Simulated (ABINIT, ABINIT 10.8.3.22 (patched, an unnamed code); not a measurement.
# KI (Fm-3m): G0W0 on several meshes in ABINIT

How does the mesh move the gap of KI (Fm-3m)?

Main program and level: ABINIT 10.8.3.22 (patched build); PBE and many-body steps on it, plane waves.

**1. The structure**

It takes space group Fm-3m (No. 225, cubic). Conventional cell: a = 7.066 Å, b = 7.066 Å, c = 7.066 Å, α = 90.00°, β = 90.00°, γ = 90.00°. Nearest to K lie 6 I at 3.53 Å. Nearest to I lie 6 K at 3.53 Å. Farther neighbours and most contacts between anions are not listed.

The cell and positions come from the Crystallography Open Database and are kept as given unless a step says otherwise. Spin-orbit coupling is left out unless a step names it.

**2. Empty states on the mesh, 2×2×2 mesh, 165 bands**

This step: ABINIT 10.8.3.22 (patched build); DFT, PBE, plane waves, norm-conserving pseudopotentials.

The sums over transitions need many empty states on a uniform mesh; this step solves for them.

File run.abi:

```
acell 3*1.0 Angstrom
rprim 
  0.000000000000 3.532775000000 3.532775000000
  3.532775000000 0.000000000000 3.532775000000
  3.532775000000 3.532775000000 -0.000000000000
ntypat 2
znucl 19 53
natom 2
typat 1 2
xred 
  0.000000000000 0.000000000000 0.000000000000
  0.500000000000 0.500000000000 0.500000000000
pp_dirpath "pseudos"
pseudos "K.upf, I.upf"
ecut 33
ngkpt 2 2 2
nshiftk 1
shiftk 0 0 0
kptopt 1
chksymbreak 0
iscf -2
irdden 1
istwfk *1
nband 165
nbdbuf 14
tolwfr 1e-09
nstep 60
prtvol 0
indata_prefix "in"
outdata_prefix "out"
tmpdata_prefix "tmp"
```

On the command line:

```console
abinit run.abi > log
```

Numbers of over 12 decimals in the logs are rounded to 6 here.

The program printed:

```text
.Version 10.8.3.22 of ABINIT. v10.8.2 released Aug 2026.

 Symmetries : space group Fm -3 m (#225); Bravais cF (face-center cubic)
[... echo of the input left out ...]
== DATASET  1 ==================================================================
-   mpi_nproc: 1, omp_nthreads: -1 (-1 if OMP is not activated)

--- !DatasetInfo
iteration_state: {dtset: 1, }
dimensions: {natom: 2, nkpt: 3, mband: 165, nsppol: 1, nspinor: 1, nspden: 1, mpw: 5434, }
cutoff_energies: {ecut:  33.0, pawecutdg:  -1.0, }
[...]
2.64419    2.70622    2.75167    2.75167    2.75167    2.76003    2.76003    2.76003
   2.76649    2.78865    2.78865    2.78865    2.84031    2.84031    2.84031    2.85643
   2.85643    2.85643    2.98282    2.98436    2.98548
 prteigrs : prtvol=0 or 1, do not print more k-points.

== END DATASET(S) ==============================================================
================================================================================

 -outvars: echo values of variables after computation  --------
            nband         165
             nkpt           3
          spgroup         225
 [... the other variables as echoed above ...]

 Calculation completed.
```

The job ended after 81 s (1 MPI rank of Arm Neoverse V1, shared host; peak memory 0.13 GiB).

This step gave:

```
gap                                                           : 3.962 eV
k of the valence top                                          : 0, 0, 0
k of the conduction bottom                                    : 0, 0, 0
least direct gap                                              : 3.962 eV
k points computed                                             : 3
lowest point of the top converged band, above the valence top : 74.9856 eV
```

On this mesh the gap is 3.962 eV.

The density comes from a self-consistent run that is not shown.

**3. Screening, 2×2×2 mesh, 66 bands, screening to 114.3 eV**

The RPA dielectric matrix is built and inverted for each q.

This step: RPA screening on PBE, plane waves, norm-conserving pseudopotentials.

run.abi: that of step 2 with these lines changed.

```diff
@@ -20,10 +20,11 @@
 chksymbreak 0
-iscf -2
-irdden 1
 istwfk *1
-nband 165
-nbdbuf 14
-tolwfr 1e-09
-nstep 60
-prtvol 0
+occopt 1
+irdwfk 1
+optdriver 3
+nband 66
+ecuteps 4.2
+inclvkb 2
+awtr 1
+symchi 1
 indata_prefix "in"
```

On the command line:

```console
abinit run.abi > log
```

The program printed:

```text
.Version 10.8.3.22 of ABINIT. v10.8.2 released Aug 2026.

 Symmetries : space group Fm -3 m (#225); Bravais cF (face-center cubic)
[... echo of the input left out ...]
== DATASET  1 ==================================================================
-   mpi_nproc: 1, omp_nthreads: -1 (-1 if OMP is not activated)

--- !DatasetInfo
iteration_state: {dtset: 1, }
dimensions: {natom: 2, nkpt: 3, mband: 66, nsppol: 1, nspinor: 1, nspden: 1, mpw: 5434, }
cutoff_energies: {ecut:  33.0, pawecutdg:  -1.0, }
electrons: {nelect:   1.60000000E+01, charge:   0.00000000E+00, occopt:   1.00000000E+00, tsmear:   1.00000000E-02, }

 SCREENING: Calculation of the susceptibility and dielectric matrices

 Based on a program developped by R.W. Godby, V. Olevano, G. Onida, and L. Reining.
 Incorporated in ABINIT by V. Olevano, G.-M. Rignanese, and M. Torrent.
.Using double precision arithmetic ; gwpc =  8

[... cell and pseudopotentials left out ...]
--------------------------------------------------------------------------------

 ==== K-mesh for the wavefunctions ====
 Number of points in the irreducible wedge :     3
[... list of points left out ...]
 Together with 48 symmetry operations and time-reversal symmetry
 yields     8 points in the full Brillouin Zone.

 ==== Q-mesh for the screening function ====
 Number of points in the irreducible wedge :     3
[... list of points left out ...]
 Together with 48 symmetry operations and time-reversal symmetry
 yields     8 points in the full Brillouin Zone.

 setmesh: FFT mesh size selected  =    36x   36x   36
          total number of points  =        46656

 vcoul_init : cutoff-mode = AUXILIARY_FUNCTION
 q-points for optical limit:   1
     1)      0.000010    0.000020    0.000030

- screening: taking advantage of time-reversal symmetry
- Maximum band index for partially occupied states nbvw = 8
- Remaining bands to be divided among processors   nbcw = 58
- Number of bands treated by each node ~58

 Number of electrons calculated from density =   16.0000; Expected =   16.0000
 average of density, n =  0.026887
 r_s =    2.0707
 omega_plasma =   15.8172 [eV]

 calculating chi0 at frequencies [eV] :
  1    0.000000E+00    0.000000E+00
  2    0.000000E+00    1.581715E+01

--------------------------------------------------------------------------------
  q-point number  1        q = ( 0.000000, 0.000000, 0.000000) [r.l.u.]
--------------------------------------------------------------------------------
[... chi0 elements left out ...]
 For q-point:  0.000010 0.000020 0.000030
  dielectric constant =   3.2003
  dielectric constant without local fields =   3.9057

  Average fulfillment of the sum rule on Im[epsilon] for q-point    1 :     67.73  [%]
[... wings left out ...]
  q-point number  2        q = ( 0.500000, 0.000000, 0.000000) [r.l.u.]
--------------------------------------------------------------------------------
[... chi0 elements left out ...]
  Average fulfillment of the sum rule on Im[epsilon] for q-point    2 :     76.50  [%]

 [... 1 further q-points ...]
```

Wall time 8.1 s (1 MPI rank); peak memory 0.25 GiB.

Numbers from this step:

```
ε∞ with local fields, on this mesh, along the program's q direction : 3.200
the same without local fields                                       : 3.906
plasma frequency                                                    : 15.82 eV
plane waves in the screening matrix                                 : 259
```

Local fields lower ε∞ by 18 %. On a Γ-centred mesh this coarse the value itself is usually too large, while a short band sum pulls it down.

**4. 2×2×2**

The self-energy is evaluated for the states that the input lists, and the levels follow from it, in one-shot runs by the linearised quasiparticle equation.

This step: G0W0 on PBE, plane waves, norm-conserving pseudopotentials.

run.abi: that of step 3 with these lines changed.

```diff
@@ -23,8 +23,15 @@
 irdwfk 1
-optdriver 3
+optdriver 4
 nband 66
+gwcalctyp 0
+ecutsigx 33
+symsigma 1
+nkptgw 1
+kptgw 
+  0.0000000000 0.0000000000 0.0000000000
+bdgw 
+  6 12
 ecuteps 4.2
-inclvkb 2
-awtr 1
-symchi 1
+irdscr 1
+ppmodel 1
 indata_prefix "in"
```

On the command line:

```console
abinit run.abi > log
```

The program printed:

```text
.Version 10.8.3.22 of ABINIT. v10.8.2 released Aug 2026.

 Symmetries : space group Fm -3 m (#225); Bravais cF (face-center cubic)
[... echo of the input left out ...]
== DATASET  1 ==================================================================
-   mpi_nproc: 1, omp_nthreads: -1 (-1 if OMP is not activated)

--- !DatasetInfo
iteration_state: {dtset: 1, }
dimensions: {natom: 2, nkpt: 3, mband: 66, nsppol: 1, nspinor: 1, nspden: 1, mpw: 5434, }
cutoff_energies: {ecut:  33.0, pawecutdg:  -1.0, }
electrons: {nelect:   1.60000000E+01, charge:   0.00000000E+00, occopt:   1.00000000E+00, tsmear:   1.00000000E-02, }

 SIGMA: Calculation of the GW corrections

 Based on a program developped by R.W. Godby, V. Olevano, G. Onida, and L. Reining.
 Incorporated in ABINIT by V. Olevano, G.-M. Rignanese, and M. Torrent.
.Using double precision arithmetic ; gwpc =  8

[... cell and pseudopotentials left out ...]
--------------------------------------------------------------------------------

 ==== K-mesh for the wavefunctions ====
 Number of points in the irreducible wedge :     3
[... list of points left out ...]
 Together with 48 symmetry operations and time-reversal symmetry
 yields     8 points in the full Brillouin Zone.

 ==== Q-mesh for screening function ====
 Number of points in the irreducible wedge :     3
[... list of points left out ...]
 Together with 48 symmetry operations and time-reversal symmetry
 yields     8 points in the full Brillouin Zone.

 vcoul_init : cutoff-mode = AUXILIARY_FUNCTION
 q-points for optical limit:   1
     1)      0.000010    0.000020    0.000030
 setmesh: FFT mesh size selected  =    50x   50x   50
          total number of points  =       125000

 Number of electrons calculated from density =   16.0000; Expected =   16.0000
 average of density, n =  0.026887
 r_s =    2.0707
 omega_plasma =   15.8172 [eV]

 === KS Band Gaps ===
  >>>> For spin  1
   Minimum direct gap =   3.9625 [eV], located at k-point      :   0.0000  0.0000  0.0000
   Fundamental gap    =   3.9625 [eV], Top of valence bands at :   0.0000  0.0000  0.0000
                                       Bottom of conduction at :   0.0000  0.0000  0.0000
 SIGMA fundamental parameters:
 PLASMON POLE MODEL  1
 number of plane-waves for SigmaX                 5329
 number of plane-waves for SigmaC and W            259
 number of plane-waves for wavefunctions          5329
 number of bands                                    66
 number of independent spin polarizations            1
 number of spinorial components                      1
 number of k-points in IBZ                           3
 number of q-points in IBZ                           3
 number of symmetry operations                      48
 number of k-points in BZ                            8
 number of q-points in BZ                            8
 number of frequencies for dSigma/dE                 9
 frequency step for dSigma/dE [eV]                0.25
 number of omega for Sigma on real axis              0
 max omega for Sigma on real axis  [eV]           0.00
 zcut for avoiding poles [eV]                     0.10

 EPSILON^-1 parameters (SCR file):
 dimension of the eps^-1 matrix on file            259
 dimension of the eps^-1 matrix used               259
 number of plane-waves for wavefunctions          5329
 number of bands                                    66
 number of q-points in IBZ                           3
 number of frequencies                               2
 number of real frequencies                          1
 number of imag frequencies                          1

 matrix elements of self-energy operator (all in [eV])

 Perturbative Calculation

--- !SelfEnergy_ee
iteration_state: {dtset: 1, }
kpoint     : [   0.000,    0.000,    0.000, ]
spin       : 1
KS_gap     :    3.962
QP_gap     :    5.656
Delta_QP_KS:    1.694
data: !SigmaeeData |
     Band     E0 <VxcDFT>   SigX SigC(E0)      Z dSigC/dE  Sig(E)    E-E0       E
        6   0.119 -11.197 -13.900   1.618   0.816  -0.226 -12.081  -0.884  -0.766
        7   0.119 -11.197 -13.900   1.618   0.816  -0.226 -12.081  -0.884  -0.766
        8   0.119 -11.197 -13.900   1.618   0.816  -0.226 -12.081  -0.884  -0.766
        9   4.081  -6.337  -2.612  -2.772   0.850  -0.176  -5.527   0.809   4.890
       10   6.624  -7.721  -3.357  -2.748   0.845  -0.183  -6.354   1.366   7.990
       11   6.624  -7.721  -3.357  -2.748   0.845  -0.183  -6.354   1.366   7.990
       12   6.624  -7.721  -3.357  -2.748   0.845  -0.183  -6.354   1.366   7.990

== END DATASET(S) ==============================================================
================================================================================

 -outvars: echo values of variables after computation  --------
           etotal      0.0000000000E+00
            nband          66
             nkpt           3
          spgroup         225
 [... the other variables as echoed above ...]

 Calculation completed.
```

Run time: 7.7 s. Hardware: 1 MPI rank; peak memory 0.27 GiB.

This step gave:

* G0W0 gap on the points computed: 5.656 eV
* starting gap on the mesh: 3.962 eV
* k of the valence top: 0, 0, 0
* k of the conduction bottom: 0, 0, 0
* Z at the valence top: 0.816
* Z at the conduction bottom: 0.85
* least direct G0W0 gap on the computed points: 5.656 eV

The gap on the mesh goes from 3.96 eV to 5.66 eV, a correction of +1.69 eV.

**5. Empty states on the mesh, 4×4×4 mesh, 72 bands**

This step: DFT, PBE, plane waves, norm-conserving pseudopotentials.

run.abi: that of step 4 with these lines changed.

```diff
@@ -15,3 +15,3 @@
 ecut 33
-ngkpt 2 2 2
+ngkpt 4 4 4
 nshiftk 1
@@ -20,18 +20,10 @@
 chksymbreak 0
+iscf -2
+irdden 1
 istwfk *1
-occopt 1
-irdwfk 1
-optdriver 4
-nband 66
-gwcalctyp 0
-ecutsigx 33
-symsigma 1
-nkptgw 1
-kptgw 
-  0.0000000000 0.0000000000 0.0000000000
-bdgw 
-  6 12
-ecuteps 4.2
-irdscr 1
-ppmodel 1
+nband 72
+nbdbuf 6
+tolwfr 1e-09
+nstep 60
+prtvol 0
 indata_prefix "in"
```

On the command line:

```console
abinit run.abi > log
```

The program printed:

```text
.Version 10.8.3.22 of ABINIT. v10.8.2 released Aug 2026.

 Symmetries : space group Fm -3 m (#225); Bravais cF (face-center cubic)
[... echo of the input left out ...]
== DATASET  1 ==================================================================
-   mpi_nproc: 1, omp_nthreads: -1 (-1 if OMP is not activated)

--- !DatasetInfo
iteration_state: {dtset: 1, }
dimensions: {natom: 2, nkpt: 8, mband: 72, nsppol: 1, nspinor: 1, nspden: 1, mpw: 5434, }
cutoff_energies: {ecut:  33.0, pawecutdg:  -1.0, }
[...]
1.21946    1.21946    1.23747    1.23747    1.28192    1.34569    1.34569    1.34569
   1.43690    1.43690    1.43690    1.58325    1.69175    1.69188    1.69271    1.73691
 prteigrs : prtvol=0 or 1, do not print more k-points.

== END DATASET(S) ==============================================================
================================================================================

 -outvars: echo values of variables after computation  --------
            nband          72
             nkpt           8
          spgroup         225
 [... the other variables as echoed above ...]

 Calculation completed.
```

It took 71 s on 1 MPI rank; peak memory 0.12 GiB.

This step gave:

* gap: 3.962 eV
* k of the valence top: 0, 0, 0
* k of the conduction bottom: 0, 0, 0
* least direct gap: 3.962 eV
* k points computed: 8
* lowest point of the top converged band, above the valence top: 38.98 eV

On this mesh the gap is 3.962 eV.

(Continued in part 2 of 2.)

[Paths, hosts, dates, memory and timing lines, banners, echoed tables and standing remarks are left out of the program output.]

[Logs are printed without paths, hosts, clocks, repeated set-up lines and the standing remarks that a program may print on its own settings, such as how far it seeks lower states.]

[Runs of the session that timed out or met a known fault of the program may be left out.]

[Hosts, paths, dates, database ids (printed as entryN), source tags and the programs' standing remarks are cut or masked in the printed files.]

[G0W0 gaps are taken among the corrected bands and points alone; a level outside them can change the order at an edge.]

[Where the unnamed code stands beside ABINIT at settings called matched, ABINIT's density can come from a denser mesh and the files from another edition; pairs whose starting gaps differed by over 0.03 eV were left out, so agreement reads better than it is.]
